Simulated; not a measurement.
# O_F (−1) in a 72-atom cell of LaOF (P4/nmm), part 2 of 2

How does the lattice of LaOF (P4/nmm) respond to O_F at charge −1, and which states lie at the filling edge? The model is a cell of 72 host atoms with 1 F taken out and 1 O put in.

Plane-wave PAW DFT, PBEsol; relaxation and single points of a defect supercell at fixed charge in a uniform background.

So far: Set-up; Geometry, PBEsol.

### Step 3. Single point

Level of this step: plane-wave PAW DFT, PBEsol; single point of a charged defect supercell on the structure relaxed with PBEsol.

The relaxed structure is kept and the sampling changed to a 2×2×2 shifted mesh. This run also reports how far each state near the gap is spread.

The sampling is now a 2×2×2 shifted mesh.

Contents of qm1.point/input.yaml:

```yaml
crystal:
  checkpoint: "../qm1.relax.run"
  host: checkpoint
total_charge: -1
basis:
  ecutwfc: 420
  xc_grid: 2
hamiltonian:
  xc: pbesol
kpoints:
  mp_grid: { grid: [2, 2, 2], shift: [0.5, 0.5, 0.5] }
scf:
  occupations: { method: fermi_dirac, width: 0.01 }
  max_iter: 60
output:
  forces: true
  eigenvalues: true
  charged_corrections:
    epsilon: [3.78, 3.78, 3.33]
    static_epsilon: [17.99, 17.99, 12.96]
    defect_position: [0.666667, 0.666667, 0.5]
  eigenstates: { localisation: true }
  populations: true
  band_densities: [{ bands: [v1, v1] }, { bands: [c1, c1] }]
  write_density: true
  write_potential: true
  volumetric_format: npy
  elf: true
checkpoint:
  read: "../qm1.relax.run"
  write: "../qm1.point.run"
  compress: false
  write_wavefunctions: false
  write_every: 100000
```

On the command line:

```bash
$ dft run input.yaml --threads 4 --pin off --max-ram 7536MiB --backend cpu --events-out ev --progress --plain --runs-dir out
```

Numbers of over 12 decimals in the logs are rounded to 6 here.

Output:

```text
[...]
crystal.checkpoint: the structure is that of <dir>, a `relax` run, at its step 5: its result, under pbesol at a charge of -1 e; 72 atoms read, 0 with a starting moment; crystal.structure_sha256 for this input is
La: projections on atomic orbitals take those of the free atom [Kr 4d10] 4f0 5s2 5p6 5d1 6s2, of charge +0.00 (hamiltonian.pseudopotentials.projection_atoms); the dataset's partial waves leave at most 1.9e-5 of an orbital's norm unspanned inside its sphere
[...]
Crystal: 72 atoms, lattice volume = 1131.773 Å³
Basis set: ecut = 420 eV, 22109 PW (Γ), exchange–correlation on 128×160×160 points (8 copies of the dense FFT grid, shifted against one another)
Bands: 360, of which v1, the nominal top of the filled ones, is band 288 counted from 1 (287 counted from 0)
Symmetry: 1 space group operations
[...]
k-points: 4 of 8 (time reversal used)
[...]
SCF iter   5: F=-180441.415022 eV  HF=-180441.415022 eV  |F-HF|=8.93e-9  |Δ(HF+E_count)|=   5.36e-9  Δρ=1.97e-6  dr2=3.87e-8  ethr=1.74e-11  ⟨swp⟩=23.0  Hψ=10864  notcnv=0
SCF 1 converged in 5 iterations: F = -180441.415022 eV  dr2 = 3.87e-8
[...]
SCF converged after 5 iterations
Free energy (F): -180441.415022 eV
[...]
Internal energy: -180441.415022 eV  (E = F + TS)
E sigma→0 (E₀):  -180441.415022 eV
Fermi energy:    10.599542 eV
[...]
--- Forces (eV/Å), atoms counted from 1 ---
  atom   1  La     0.00013159    -0.01766110    -0.00881753
  atom   2  La     0.00185201    -0.00842852     0.00082172
  [... 30 atoms left out ...]
  atom  33  F     -0.00185337     0.00926004    -0.00124178
  [... 4 atoms left out ...]
  atom  38  La    -0.00745057     0.00967768    -0.01147123
  atom  39  La     0.00149331    -0.00613865    -0.01036972
  [... 5 atoms left out ...]
  atom  45  O      0.00175242     0.00008494     0.00156236
  [... 13 atoms left out ...]
  atom  59  La     0.00283205    -0.00598896     0.01065737
  atom  60  La    -0.00746335     0.00902966     0.01169175
  [... 2 atoms left out ...]
  atom  63  O      0.00213480     0.00085216    -0.00172171
  [... 3 atoms left out ...]
  atom  67  F     -0.00205433    -0.00252306     0.00038863
  [... 1 atom left out ...]
  atom  69  F      0.00384222    -0.00623354     0.00254929
  [... 2 atoms left out ...]
  atom  72  O      0.00245772    -0.00434769    -0.00670783
  max |Σ_I F_I| component: 3.69e-5 eV/Å
[...]
F Makov-Payne    = n/a  (the rows are of the electrons' constant alone; dft place-levels tells what screens the charge)
[...]
--- Band table (eV) ---
[...]
[... further k-points left out ...]
--- Löwdin populations: 72 sites ---
  site symbol       q [e]
     0     La     10.0554
     1     La     10.0537
  [... 30 atoms left out ...]
    32      F      7.4092
  [... 4 atoms left out ...]
    37     La     10.0590
    38     La     10.0590
  [... 5 atoms left out ...]
    44      O      6.4821
  [... 13 atoms left out ...]
    58     La     10.0588
    59     La     10.0589
  [... 2 atoms left out ...]
    62      O      6.4838
  [... 3 atoms left out ...]
    66      F      7.4097
  [... 1 atom left out ...]
    68      F      7.4092
  [... 2 atoms left out ...]
    71      O      6.5948
  spilling = 0.002129 (of n_electrons = 576.000000)
--- Band densities, each state counted as filled ---
  window                                       electrons  max residual (eV)  cut levels
  bands: [v1, v1]                               2.000000             2.1e-9           0
  bands: [c1, c1]                               2.000000             2.7e-4           1
```

Elapsed: 2.5 min, on 4 threads of Arm Neoverse V2, shared host; peak memory 5.9 GiB.

Reading the cycles: dr2 is the Hartree energy of the density residual (eV), the measure of convergence; HF is the Harris–Foulkes estimate of the energy, which meets the free energy F at convergence.

Under PBEsol at a 2×2×2 shifted mesh the largest force component on this structure is 0.02 eV/Å.

States next to the filling edge at the first k-point, on the run's own zero (eigenstates.tsv). The participation number counts the atoms that a state is spread over, of 72; bands count from 0.

| spin | band | energy (eV) | occupation | participation | largest share on | share |
| --- | --- | --- | --- | --- | --- | --- |
| both | 282 | 8.090 | 2.00 | 24.2 | O25 | 0.08 |
| both | 283 | 8.115 | 2.00 | 30.4 | O72 | 0.06 |
| both | 284 | 8.132 | 2.00 | 21.1 | O72 | 0.11 |
| both | 285 | 8.170 | 2.00 | 6.1 | O72 | 0.38 |
| both | 286 | 8.249 | 2.00 | 13.2 | O72 | 0.23 |
| both | 287 | 8.283 | 2.00 | 11.8 | O72 | 0.25 |
| both | 288 | 12.916 | 0.00 | 51.5 | La20 | 0.03 |
| both | 289 | 12.917 | 0.00 | 51.0 | La4 | 0.04 |
| both | 290 | 13.005 | 0.00 | 50.9 | La58 | 0.03 |
| both | 291 | 13.024 | 0.00 | 53.4 | La21 | 0.04 |
| both | 292 | 13.027 | 0.00 | 53.6 | La4 | 0.04 |

Under PBEsol at the first k-point of a 2×2×2 shifted mesh, the highest filled state is spread over 12 of 72 atoms, and the lowest empty one, 4.63 eV above it, is spread over 52 of 72 atoms.

Valence electrons by atom (Löwdin), nearest atoms first, with the excess over far atoms of the same element, which can also hold differences between inequivalent host sites (the log counts sites from 0):

| atom | distance from the centre (Å) | electrons | excess |
| --- | --- | --- | --- |
| O72 | 0.00 | 6.595 | 0.089 |
| La39 | 2.47 | 10.059 | 0.008 |
| La60 | 2.47 | 10.059 | 0.008 |
| La38 | 2.47 | 10.059 | 0.008 |
| La59 | 2.47 | 10.059 | 0.008 |
| F69 | 2.93 | 7.409 | -0.018 |
| F33 | 2.94 | 7.409 | -0.018 |
| O45 | 2.94 | 6.482 | -0.024 |

Smooth density of the highest filled band in the ac plane at fractional y = 0.667, through the centre, with atoms of La and O and F within 0.45 Å of it.

Ten steps, logarithmic in the rise over the least value, from '0' (0.00 Å⁻³) to '9' (0.30 Å⁻³), each cell a mean:
```
0000000000000000000000000
0000000000000000000000000
0000000000000000000000000
0000000000000000000000000
0000000000000013332100000
0000000000000025665200000
0000000000000024554100000
0000000000000000110000000
0011011000000000000000000
0000000000000011111100000
0000000000000135554310000
0000000000001258997420000
0000000000000247886420000
0000000000000123333100000
0000000000011100000011000
0000000000001000000011000
0000000001100012112100011
0000000012210135665200122
0000000001100025555200011
0000100000000011111100000
0011111000000000000000000
0010001000000000000000000
0000000000000000000000000
0000000000000000000000000
```
Columns run along a (9.0 Å), rows up along c (11.6 Å). Atoms in or near the plane, at fractional coordinates: La at (0.17, 0.15), O at (0.67, 0.25), F at (0.67, 0.00), La at (0.17, 0.64), O at (0.67, 0.75), O at (0.67, 0.50).

Smooth density of the lowest empty band in the ac plane at fractional y = 0.667, through the centre, with atoms of La and O and F within 0.45 Å of it.

Ten steps, logarithmic in the rise over the least value, from '0' (0.00 × 1e-2 Å⁻³) to '9' (3.24 × 1e-2 Å⁻³), each cell a mean:
```
0011111011100002332000011
2222222222222210000123222
2333333222234320001244322
2233332222344432002345432
1123332123443333333333333
1123431012101124664111012
1025641111123212442133211
3357974333345432002445433
5679997654455543003455544
5677877654445442002455444
3322422332333312332133332
0001100000111126775211100
0011111011000135665310001
2222222222112332223332122
2222222222235431001345322
2223332211245531002455421
1123332112233332222333221
1024431011100013553100011
1125751110012112442112100
2258974222233321011233321
3469986433334432002344333
3566766433333331001333333
2222322221122210000122211
0001110000001003542000000
```
Columns run along a (9.0 Å), rows up along c (11.6 Å). Atoms in or near the plane, at fractional coordinates: La at (0.17, 0.15), O at (0.67, 0.25), F at (0.67, 0.00), La at (0.17, 0.64), O at (0.67, 0.75), O at (0.67, 0.50).

Electrostatic potential energy in the ac plane at fractional y = 0.667, through the centre, with atoms of La and O and F within 0.45 Å of it. With pseudopotentials it is smooth inside the atoms' cores, unlike the true potential.

Values in eV, 13 rows by 16 columns, each cell a mean:
```
 12  13  13  13  13  12   9   7   8   8 -10  -4  10   7   7  10
 11  13  13  13  12   9  -1 -13  -5   7  12  11   4  -9 -10   3
 12  12  11  11  13  11   5  -1   3   6 -11  -6   7   1   0   7
 10  -1 -14 -11   4  11  12  12  12   7 -18 -11  11  12  12  12
  5 -24 -20 -27 -13   9  13  13  12  12  12  12  12  12  13  12
  9  -4 -17 -15   2  11  13  13  13  12   2   6  13  13  13  13
 13  12  10  11  12  12  11  11  12   4 -27 -20  10  11  11  12
 12  13  13  13  13  11   4  -6  -3   8   9  10   5  -6  -4   7
 12  13  13  13  13  10   1 -12  -8   6  10  10   2 -11  -8   5
 12   9   3   5  10  12  11   9   9   4 -26 -19   9   9   9  11
  7 -17 -24 -26  -7  10  13  13  13  11  -1   3  12  13  13  13
  6 -17 -24 -26  -7   9  13  13  12  12  13  13  12  12  13  12
 12   8   3   4  10  12  13  13  13   7 -20 -13  11  13  13  13
```
Columns run along a (9.0 Å; values clipped at the 3rd and 97th percentile), rows up along c (11.6 Å). Atoms in or near the plane, at fractional coordinates: La at (0.17, 0.15), O at (0.67, 0.25), F at (0.67, 0.00), La at (0.17, 0.64), O at (0.67, 0.75), O at (0.67, 0.50).

### Step 4. A variation

The first relaxation is repeated from another random start, with a change in its input.

Contents of qm1.try0/input.yaml:

```yaml
crystal:
  lattice:
    - [8.08045284, 4.04022642, 0.0]
    - [-8.08045284, 8.08045284, 0.0]
    - [0.0, 0.0, 11.55571161]
  atoms:
    - { symbol: La, position: [0.16666667, 0.41666667, 0.35805185] }
    - { symbol: La, position: [0.5, 0.25, 0.35805185] }
[... 30 atom lines left out ...]
    - { symbol: F, position: [0.66666667, 0.41666667, 0.5] }
[... 4 atom lines left out ...]
    - { symbol: La, position: [0.5, 0.75, 0.35805185] }
    - { symbol: La, position: [0.83333333, 0.58333333, 0.35805185] }
[... 5 atom lines left out ...]
    - { symbol: O, position: [0.66666667, 0.66666667, 0.25] }
[... 13 atom lines left out ...]
    - { symbol: La, position: [0.5, 0.5, 0.64194815] }
    - { symbol: La, position: [0.83333333, 0.83333333, 0.64194815] }
[... 2 atom lines left out ...]
    - { symbol: O, position: [0.66666667, 0.66666667, 0.75] }
[... 3 atom lines left out ...]
    - { symbol: F, position: [0.0, 0.75, 0.5] }
    - { symbol: F, position: [0.33333333, 0.58333333, 0.5] }
    - { symbol: F, position: [0.66666667, 0.91666667, 0.5] }
    - { symbol: F, position: [0.0, 0.5, 0.5] }
[... 1 atom line left out ...]
    - { symbol: O, position: [0.66666667, 0.66666667, 0.5] }
  host:
    repeats: [1, 2, 2]
    atoms:
      - { symbol: La, position: [0.16666667, 0.83333333, 0.71610369] }
      - { symbol: La, position: [0.5, 0.5, 0.71610369] }
      # ... 16 more atoms of the perfect host
total_charge: -1
basis:
  ecutwfc: 420
  xc_grid: 2
hamiltonian:
  xc: pbesol
kpoints:
  mp_grid: { grid: [1, 1, 1], shift: [0.25, 0.25, 0.25] }
scf:
  occupations: { method: cold, width: 0.05 }
  max_iter: 60
output:
  forces: true
  charged_corrections:
    epsilon: [3.78, 3.78, 3.33]
    static_epsilon: [17.99, 17.99, 12.96]
    defect_position: [0.666667, 0.666667, 0.5]
relax:
  f_tol: 0.02
  max_steps: 40
  random_displacement: { amplitude: 0.05, seed: 6477 }
```

Output:

```text
[...]
Crystal: 72 atoms, lattice volume = 1131.773 Å³
Basis set: ecut = 420 eV, 22109 PW (Γ), exchange–correlation on 128×160×160 points (8 copies of the dense FFT grid, shifted against one another)
Bands: 360, of which v1, the nominal top of the filled ones, is band 288 counted from 1 (287 counted from 0)
Symmetry: 1 space group operations
k-points: 1
[...]
SCF iter   1: F=—  HF=-180440.748236 eV  |F-HF|=—  |Δ(HF+E_count)|=         —  Δρ=1.93e-2  dr2=3.22e0  ethr=1.77e-3  ⟨swp⟩=6.0  Hψ=1527  notcnv=0
[...]
SCF iter   8: F=-180439.973326 eV  HF=-180439.973322 eV  |F-HF|=3.78e-6  |Δ(HF+E_count)|=   4.88e-5  S|Δr|=    0.00e0  Δρ=2.28e-5  dr2=6.06e-6  ethr=1.74e-9  ⟨swp⟩=5.0  Hψ=1208  notcnv=0
SCF 1 converged in 8 iterations: F = -180439.973326 eV  dr2 = 6.06e-6
[...]
relax step   1: F+E_penalty+E_count = -180439.97332576 eV  Δ(F+E_penalty+E_count) = +0.000e0 eV  max|allowed force component| = 1.970e0 eV/Å  Δτ_max = 0.0000 Å  (8 SCF iters, dr2 threshold 1.00e-5 eV, accepted)
[...]
relax step   2: F+E_penalty+E_count = -180440.67847769 eV  Δ(F+E_penalty+E_count) = -7.052e-1 eV  max|allowed force component| = 1.641e0 eV/Å  Δτ_max = 0.2000 Å  (8 SCF iters, dr2 threshold 1.00e-4 eV, accepted)
[...]
relax step   4: F+E_penalty+E_count = -180441.39240442 eV  Δ(F+E_penalty+E_count) = -5.631e-3 eV  max|allowed force component| = 1.020e-2 eV/Å  Δτ_max = 0.0154 Å  (7 SCF iters, accepted)
NSCF: frozen V_eff on 1 k-points
[...]
SCF converged after 7 iterations
[...]
[... 30 atoms left out ...]
  atom  33  F      0.00210987    -0.00078550     0.00444029
  [... 4 atoms left out ...]
  atom  38  La    -0.00931353    -0.00221397     0.00408813
  atom  39  La     0.01020146    -0.00076882    -0.00051051
  [... 19 atoms left out ...]
  atom  59  La     0.00057201    -0.00802512    -0.00489932
  atom  60  La     0.00107237     0.00617236    -0.00910178
  [... 2 atoms left out ...]
  atom  63  O      0.00006618    -0.00145849     0.00062202
  [... 3 atoms left out ...]
  atom  67  F     -0.00219058    -0.00225250     0.00251706
  atom  68  F      0.00005385    -0.00011478     0.00102918
  atom  69  F     -0.00192820     0.00171230     0.00139822
  [... 2 atoms left out ...]
  atom  72  O      0.00204005     0.00384755    -0.00173739
  max |Σ_I F_I| component: 3.55e-5 eV/Å
[...]
--- Band table (eV) ---
[...]
--- Relaxed structure (4 steps of the walk, 4 accepted, 0 SCFs on fresh bases) ---
  F+E_penalty+E_count = -180441.39240442 eV   max|allowed force component| = 1.020e-2 eV/Å
  atoms:
    - { symbol: La, position: [0.165379, 0.416903, 0.357973] }
    - { symbol: La, position: [0.499750, 0.249960, 0.357579] }
    [... 30 atoms left out ...]
    - { symbol: F, position: [0.665793, 0.409662, 0.499854] }
    [... 4 atoms left out ...]
    - { symbol: La, position: [0.508738, 0.745940, 0.365466] }
    - { symbol: La, position: [0.824980, 0.587344, 0.365558] }
    [... 19 atoms left out ...]
    - { symbol: La, position: [0.508560, 0.508268, 0.634824] }
    - { symbol: La, position: [0.825150, 0.824966, 0.634873] }
    [... 2 atoms left out ...]
    - { symbol: O, position: [0.666857, 0.666629, 0.754535] }
    [... 3 atoms left out ...]
    - { symbol: F, position: [0.010052, 0.752553, 0.500112] }
    - { symbol: F, position: [0.323730, 0.580719, 0.500108] }
    - { symbol: F, position: [0.667930, 0.923521, 0.499907] }
    [... 2 atoms left out ...]
    - { symbol: O, position: [0.666785, 0.666568, 0.500218] }
[key lines of the parts left out:]
Free energy (F): -180441.392404 eV
Fermi energy:    10.635320 eV
```

Run time: 1.7 min. Hardware: 4 threads; peak memory 2.4 GiB.

What was changed: wide smearing. The energy moves by 0.1 meV alone, so this change doesn't matter here.

From the caveats of place-levels on the PBEsol run of this state at a 2×2×2 shifted mesh, each cut to its opening words:

- charge −1: it parts from the run at its places by a charge that spreads by about 4.1 Å along one vector (2 Å or more is wide), by its potential at epsilon [3.78, 3.78, [...]
- charge −1: its displacements don't fall off away from the defect: farther atoms stand 0.026 Å off the host's places

### Step 5. What came out

| Property | Result |
| --- | --- |
| charge | −1 |
| total moment | none, the run has no spin polarisation |
| energy gained in the first finished relaxation of this state as set up | 1.88 eV, from the randomly displaced start |
| largest displacement from the ideal sites | 0.13 Å |
| neighbours of O72 | La 2.47, La 2.47, La 2.47, La 2.47, F 2.93, F 2.94, O 2.94, O 2.94, F 2.94, F 2.94 Å |
| move of O72 off its site | 0.00 Å |
| highest filled state at the first k-point | spread over 12 of 72 atoms |
| lowest empty state at the first k-point | 4.63 eV above it, spread over 52 of 72 atoms |

**Reading.** At charge −1 the cell relaxes by 1.88 eV from its start (a figure that depends in part on that start) in its first finished relaxation; after the last one (PBEsol) atoms stand up to 0.13 Å from the ideal sites; at the first k-point the highest filled state is spread over 12 of 72 atoms and the lowest empty one lies 4.63 eV above it. place-levels (PBEsol) holds charge −1 at 0 μB, and puts (0/−1) at 0.11 eV above the valence top, with a gap of 4.61 eV. The energy fell by 1.885 eV from the randomly displaced start; against the sites as typed, La38 ends farthest off, by 0.13 Å, once the mean shift is taken out. Against a neutral run at the same places, place-levels reads the difference in charge as wide (4.09 Å where it is widest against the cell, wide from 2.00 Å); the carrier so read can be that of either run. Keep in mind: PBEsol makes the gap too small and tends to spread out bound carriers; spin–orbit coupling, which can matter with heavy atoms, is left out.

[Logs are printed without paths, hosts, clocks, repeated set-up lines and the standing remarks that a program may print on its own settings, such as how far it seeks lower states.]

[Hosts, paths, dates, database ids (printed as entryN), source tags and the programs' standing remarks are cut or masked in the printed files.]

[A defect's name tells the site on which it was built; relaxed atoms can leave that site.]

[For some hosts the program warned that the k-mesh of the response run may be too coarse for force constants and the static dielectric constant; such warnings are not shown here.]
